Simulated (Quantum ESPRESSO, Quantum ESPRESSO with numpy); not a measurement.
# Band extrema and thermoelectric coefficients of CuBiSeO, part 6 of 6

Aim: where do the bands of CuBiSeO have their extrema, how heavy are electrons and holes, and what Seebeck coefficient follows?

Quantum ESPRESSO 7.5; DFT LDA, scalar-relativistic, plane waves, PseudoDojo norm-conserving pseudopotentials.

So far. Step 7 (Curvature at the band edges): The refined gap is 0.117 eV, 3 meV under the value on the ground-state mesh, which misses an extremum. Spin–orbit coupling is left out, and with these heavy atoms it can move the edges and change the masses.

In doubt: a PseudoDojo file used here is known to give poor structures and forces, which bears on pressures, cells, forces and phonons.

### Step 8. Transport from the interpolated bands

Boltzmann transport with one relaxation time: doping only moves the chemical potential, and τ drops out of the Seebeck and Hall coefficients.

This step: DFT LDA, scalar-relativistic, plane waves, PseudoDojo norm-conserving pseudopotentials (Quantum ESPRESSO with numpy post-processing).

Numbers from this step:

- hole density-of-states mass at 300 K: 4.53 m_e, all valleys
- electron density-of-states mass at 300 K: 0.159 m_e, all valleys; rough where light
- gap used: 0.117 eV

Rigid bands, constant relaxation time; rows that the mesh does not resolve are left out; y agrees with x. Transport, by row, the first 40 of 42 rows:

```
T (K)  doping (cm^-3, + holes)  mu - E_VBM (eV)  S x (uV/K)  S z (uV/K)  sigma/tau x (1/(Ω m s))  sigma/tau z (1/(Ω m s))  kappa_e/tau x (W/(m K s))  kappa_e/tau z (W/(m K s))  S² sigma/tau x (W/(m K² s))  S² sigma/tau z (W/(m K² s))  R_H, B along z (cm³/C)  Lorenz number (1e-8 V²/K²)  conductivity mass (m_e)  minority/majority carriers  mean S with tau ~ 1/DOS (uV/K)
  300                 -1.00e21           0.7063       -28.5       -54.8                  9.60e19                  3.89e19                    7.08e14                    2.68e14                      7.80e10                      1.17e11                -0.00592                        2.43                    0.366                    3.30e-13                             -10
  300                 -3.00e20           0.4827       -36.1       -92.2                  3.58e19                  2.91e18                    2.58e14                    2.77e13                      4.67e10                      2.47e10                 -0.0207                        2.43                    0.341                     6.30e-9                           -13.5
  300                 -1.00e20           0.3355       -66.2       -11.1                  1.38e19                  7.82e17                    9.31e13                    8.22e12                      6.06e10                     95500000                 -0.0633                        2.28                    0.297                     5.60e-6                           -31.5
  300                  1.00e18           0.1195       -41.5        -3.7                  3.74e17                  1.54e17                    1.91e13                    6.51e12                       6.44e8                      2150000                    -2.6                        16.5                        -                        0.58                          -179.9
  300                  3.00e18           0.1066       101.4       121.3                  3.39e17                  1.43e17                    2.14e13                    7.47e12                       3.48e9                       2.10e9                   -2.04                        20.4                        -                        0.23                          -212.3
  300                  1.00e19           0.0811       359.6       347.3                  4.84e17                  2.06e17                    1.69e13                    6.04e12                      6.26e10                      2.48e10                  -0.298                        11.3                        -                       0.036                          -267.3
  300                  3.00e19            0.053       386.2       364.8                  1.21e18                  5.11e17                    1.16e13                    4.14e12                      1.80e11                      6.80e10                  0.0424                         3.1                    0.871                      0.0043                          -226.3
  300                  1.00e20           0.0201       302.3         280                  3.89e18                  1.62e18                    1.98e13                    6.94e12                      3.56e11                      1.27e11                  0.0207                        1.65                    0.899                     3.70e-4                            56.2
  300                  3.00e20          -0.0136       213.7       191.4                  1.14e19                  4.58e18                    5.36e13                    1.82e13                      5.19e11                      1.68e11                 0.00721                        1.53                    0.929                     3.40e-5                           133.5
  300                  1.00e21          -0.0612       121.7        98.3                  3.45e19                  1.25e19                    1.69e14                    5.38e13                      5.11e11                      1.21e11                 0.00218                         1.6                     1.04                     1.60e-6                            86.1
  600                 -1.00e21           0.6954       -56.4       -99.4                  9.48e19                  3.83e19                    1.37e15                    4.87e14                      3.02e11                      3.78e11                -0.00594                        2.35                    0.371                     1.20e-6                           -13.7
  600                 -3.00e20           0.4689       -75.3      -191.2                  3.49e19                  4.18e18                    5.12e14                    8.92e13                      1.98e11                      1.53e11                 -0.0208                        2.51                    0.343                     3.10e-4                           -24.4
  600                 -1.00e20           0.3203      -118.8      -115.4                  1.35e19                  1.07e18                    1.97e14                    4.12e13                      1.91e11                      1.43e10                 -0.0623                        2.58                    0.306                       0.016                           -50.3
  600                 -3.00e19           0.2332        -143       -22.8                  5.85e18                  7.72e17                    1.64e14                    3.54e13                      1.20e11                       4.00e8                  -0.151                        4.87                        -                        0.23                           -60.3
  600                 -1.00e19           0.2029      -120.1        28.8                  4.31e18                  7.21e17                    1.95e14                    3.98e13                      6.21e10                       5.97e8                  -0.196                        7.66                        -                        0.61                           -73.3
  600                 -3.00e18           0.1926      -102.3        52.7                  3.92e18                  7.14e17                    2.09e14                    4.16e13                      4.10e10                       1.98e9                  -0.208                        8.95                        -                        0.87                           -79.6
  600                 -1.00e18           0.1897       -96.1        59.9                  3.83e18                  7.14e17                    2.13e14                    4.21e13                      3.54e10                       2.56e9                   -0.21                        9.33                        -                        0.95                           -81.5
  600                 -1.00e17           0.1885       -93.2        63.2                  3.79e18                  7.14e17                    2.15e14                    4.23e13                      3.29e10                       2.85e9                  -0.211                         9.5                        -                           1                           -82.3
  600                  1.00e17           0.1882       -92.6          64                  3.78e18                  7.14e17                    2.16e14                    4.24e13                      3.24e10                       2.92e9                  -0.211                        9.54                        -                           1                           -82.5
  600                  1.00e18           0.1869       -89.5        67.3                  3.74e18                  7.14e17                    2.18e14                    4.26e13                      3.00e10                       3.23e9                  -0.212                        9.71                        -                        0.95                           -83.4
  600                  3.00e18           0.1841       -82.5        74.8                  3.66e18                  7.15e17                    2.22e14                    4.30e13                      2.50e10                       4.00e9                  -0.213                        10.1                        -                        0.87                           -85.3
  600                  1.00e19           0.1748       -55.1       101.3                  3.44e18                  7.23e17                    2.35e14                    4.43e13                      1.04e10                       7.42e9                  -0.213                        11.3                        -                        0.63                           -92.3
  600                  3.00e19           0.1519        35.4       169.9                  3.16e18                  7.91e17                    2.60e14                    4.52e13                       3.96e9                      2.28e10                  -0.179                        13.2                        -                        0.28                          -111.6
  600                  1.00e20            0.103       225.9       260.8                  4.12e18                  1.30e18                    2.21e14                    3.60e13                      2.10e11                      8.86e10                 -0.0398                        8.34                        -                        0.05                          -152.7
  600                  3.00e20           0.0448       253.4       233.7                  9.52e18                  3.17e18                    1.51e14                    2.91e13                      6.12e11                      1.73e11                 0.00285                        2.48                     1.15                      0.0061                          -136.6
  600                  1.00e21          -0.0307       171.6       141.6                  2.87e19                  9.02e18                    2.47e14                    5.51e13                      8.45e11                      1.81e11                 0.00187                        1.38                     1.27                     4.40e-4                            42.3
  900                 -1.00e21           0.6766       -80.3      -131.6                  9.23e19                  3.77e19                    1.94e15                    6.69e14                      5.96e11                      6.52e11                -0.00601                        2.27                    0.381                     2.40e-4                           -17.7
  900                 -3.00e20           0.4467      -112.3      -233.7                  3.42e19                  5.99e18                    8.07e14                    1.84e14                      4.31e11                      3.27e11                 -0.0204                        2.69                    0.346                       0.015                           -40.1
  900                 -1.00e20           0.3145      -130.6      -184.5                  1.61e19                  2.04e18                    5.89e14                    1.74e14                      2.75e11                      6.94e10                 -0.0468                        4.39                        -                         0.2                           -67.7
  900                 -3.00e19           0.2606      -111.7       -80.8                  1.16e19                  1.60e18                    6.65e14                    1.87e14                      1.44e11                      1.04e10                 -0.0624                        6.82                        -                        0.62                             -80
  900                 -1.00e19           0.2461       -98.5       -44.2                  1.07e19                  1.55e18                    7.02e14                    1.88e14                      1.03e11                       3.04e9                 -0.0655                        7.74                        -                        0.86                           -84.2
  900                 -3.00e18           0.2411         -93       -31.4                  1.04e19                  1.54e18                    7.15e14                    1.88e14                      8.98e10                       1.52e9                 -0.0662                        8.06                        -                        0.96                           -85.6
  900                 -1.00e18           0.2397       -91.3       -27.7                  1.03e19                  1.54e18                    7.19e14                    1.88e14                      8.60e10                       1.18e9                 -0.0664                        8.15                        -                        0.98                             -86
  900                 -1.00e17           0.2391       -90.6         -26                  1.03e19                  1.54e18                    7.21e14                    1.88e14                      8.43e10                       1.05e9                 -0.0665                        8.19                        -                           1                           -86.2
  900                  1.00e17            0.239       -90.4       -25.7                  1.03e19                  1.54e18                    7.21e14                    1.88e14                      8.39e10                       1.02e9                 -0.0665                         8.2                        -                           1                           -86.2
  900                  1.00e18           0.2384       -89.6         -24                  1.02e19                  1.54e18                    7.23e14                    1.88e14                      8.23e10                       8.90e8                 -0.0666                        8.24                        -                        0.98                           -86.4
  900                  3.00e18            0.237       -87.9       -20.4                  1.02e19                  1.54e18                    7.27e14                    1.88e14                      7.86e10                       6.40e8                 -0.0667                        8.33                        -                        0.96                           -86.8
  900                  1.00e19           0.2322       -81.5        -7.7                  9.94e18                  1.54e18                    7.40e14                    1.87e14                      6.61e10                     92100000                 -0.0671                        8.65                        -                        0.86                           -88.6
  900                  3.00e19           0.2193       -61.3        26.9                  9.40e18                  1.55e18                    7.76e14                    1.85e14                      3.53e10                       1.12e9                 -0.0671                        9.48                        -                        0.65                           -95.5
  900                  1.00e20           0.1808        21.1       120.4                  8.61e18                  1.72e18                    8.50e14                    1.67e14                       3.82e9                      2.50e10                 -0.0556                          11                        -                        0.27                          -113.6
```

Mean of the diagonal. The Seebeck coefficient by p-type doping:

```
p-type doping (cm^-3)  300 K (μV/K)  600 K (μV/K)  900 K (μV/K)
               1.0e17             -         -40.4         -68.8
               1.0e18         -28.9         -37.3         -67.8
               3.0e18           108         -30.1         -65.4
               1.0e19           356            -3         -56.9
               3.0e19           379          80.2         -31.9
               1.0e20           295           238          54.2
               3.0e20           206           247           179
               1.0e21           114           162           178
```

The density of states has structure finer than the step of the table below, so its rows give means over 0.1 eV, whole bins alone (the curve runs from -1.5 to 1.6 eV). Peaks (eV: height): -1.04: 13.6, -0.74: 10.9, -0.10: 5.37, 1.28: 4.33.

The density of states by energy, zero at the valence-band maximum; means over each step:

```
energy (eV)  density of states (states/eV/cell)
       -1.4                                2.48
       -1.3                                1.99
       -1.2                                2.90
       -1.1                                7.72
       -1.0                                9.63
       -0.9                                7.08
       -0.8                                8.67
       -0.7                                9.91
       -0.6                                6.62
       -0.5                                4.14
       -0.4                                3.02
       -0.3                                2.86
       -0.2                                3.82
       -0.1                                4.26
        0.0                               0.714
        0.1                             0.00240
        0.2                              0.0302
        0.3                               0.123
        0.4                               0.193
        0.5                               0.239
        0.6                               0.439
        0.7                               0.688
        0.8                               0.909
        0.9                                1.17
        1.0                                1.51
        1.1                                1.91
        1.2                                2.75
        1.3                                3.75
        1.4                                3.42
        1.5                                3.37
```

The hot, lightly doped rows show conduction by both carriers. Its onset is set by the gap, which a semilocal level does not get right.

Settings: bands on 12×12×6 points, 752 star functions (5 a point), sums on 77×77×33; no shift of the gap.

The thermal density-of-states mass of electrons, 0.16 mₑ, differs from 0.10 mₑ from the curvature and the valley count: higher valleys or non-parabolic bands add states within kT.

### Step 9. What came out

| Property | Result |
| --- | --- |
| gap | 0.117 eV, indirect |
| valence-band maximum | k = (0, 0.27, -0.5) |
| conduction-band minimum | Z |
| electron masses (mₑ) | 0.0703, 0.0703, 0.23 |
| hole masses (mₑ) | 0.357, 1.16, 3.89 |
| hole valleys | 4 |
| Seebeck coefficient at 300 K, p-type 1e19 cm⁻³ (x, y, z) | 360, 360, 347 µV/K |

CuBiSeO has an indirect gap of 0.12 eV at this level, from k = (0, 0.27, -0.5) to Z, with conductivity masses of 0.091 mₑ (from the curvature) for electrons and 0.77 mₑ for holes. The conduction valley is strongly anisotropic: its heaviest mass is 3.3 times its lightest. It turns non-parabolic quickly (2.2 per eV), so the mass rises with filling. A second conduction valley lies only 0.107 eV higher and fills at high doping or temperature. At 1e20 cm⁻³ and 300 K the power factor over τ is larger for holes, by a factor of 6.9; equal relaxation times are assumed, which favours heavy bands. At low doping and high temperature, carriers excited across this gap cut the Seebeck coefficient and raise the Lorenz number. Semilocal functionals usually give gaps that are too small, and light masses that are too light along with them. Spin–orbit coupling is left out, which can shift and split bands of the heavier elements.

Measured cost of this study's runs, whether or not they are used above (Quantum ESPRESSO's pw.x, LDA, CuBiSeO, 8 atoms, cutoff 92 Ry), all on 4 MPI ranks of Arm Neoverse V1, shared host:

| run | k-mesh | dense mesh | runs | wall time |
| --- | --- | --- | --- | --- |
| SCF | 4×4×2 | – | 1 | 73 s |
| SCF | 10×10×4 | – | 1 | 8 min |
| states at fixed density | 12×12×6 | 12×12×6 | 1 | 5.1 min |
| bands at fixed density | – | – | 3 | 2.8 to 13 min each |

Each time is that of one step. Some steps read the files of earlier runs, which need not all be listed here.

[Launcher and loader lines and one remark on files are left out of these logs.]

[Logs are printed without paths, hosts, clocks, repeated set-up lines and the standing remarks that a program may print on its own settings, such as how far it seeks lower states.]

[Hosts, paths, dates, database ids (printed as entryN), source tags and the programs' standing remarks are cut or masked in the printed files.]
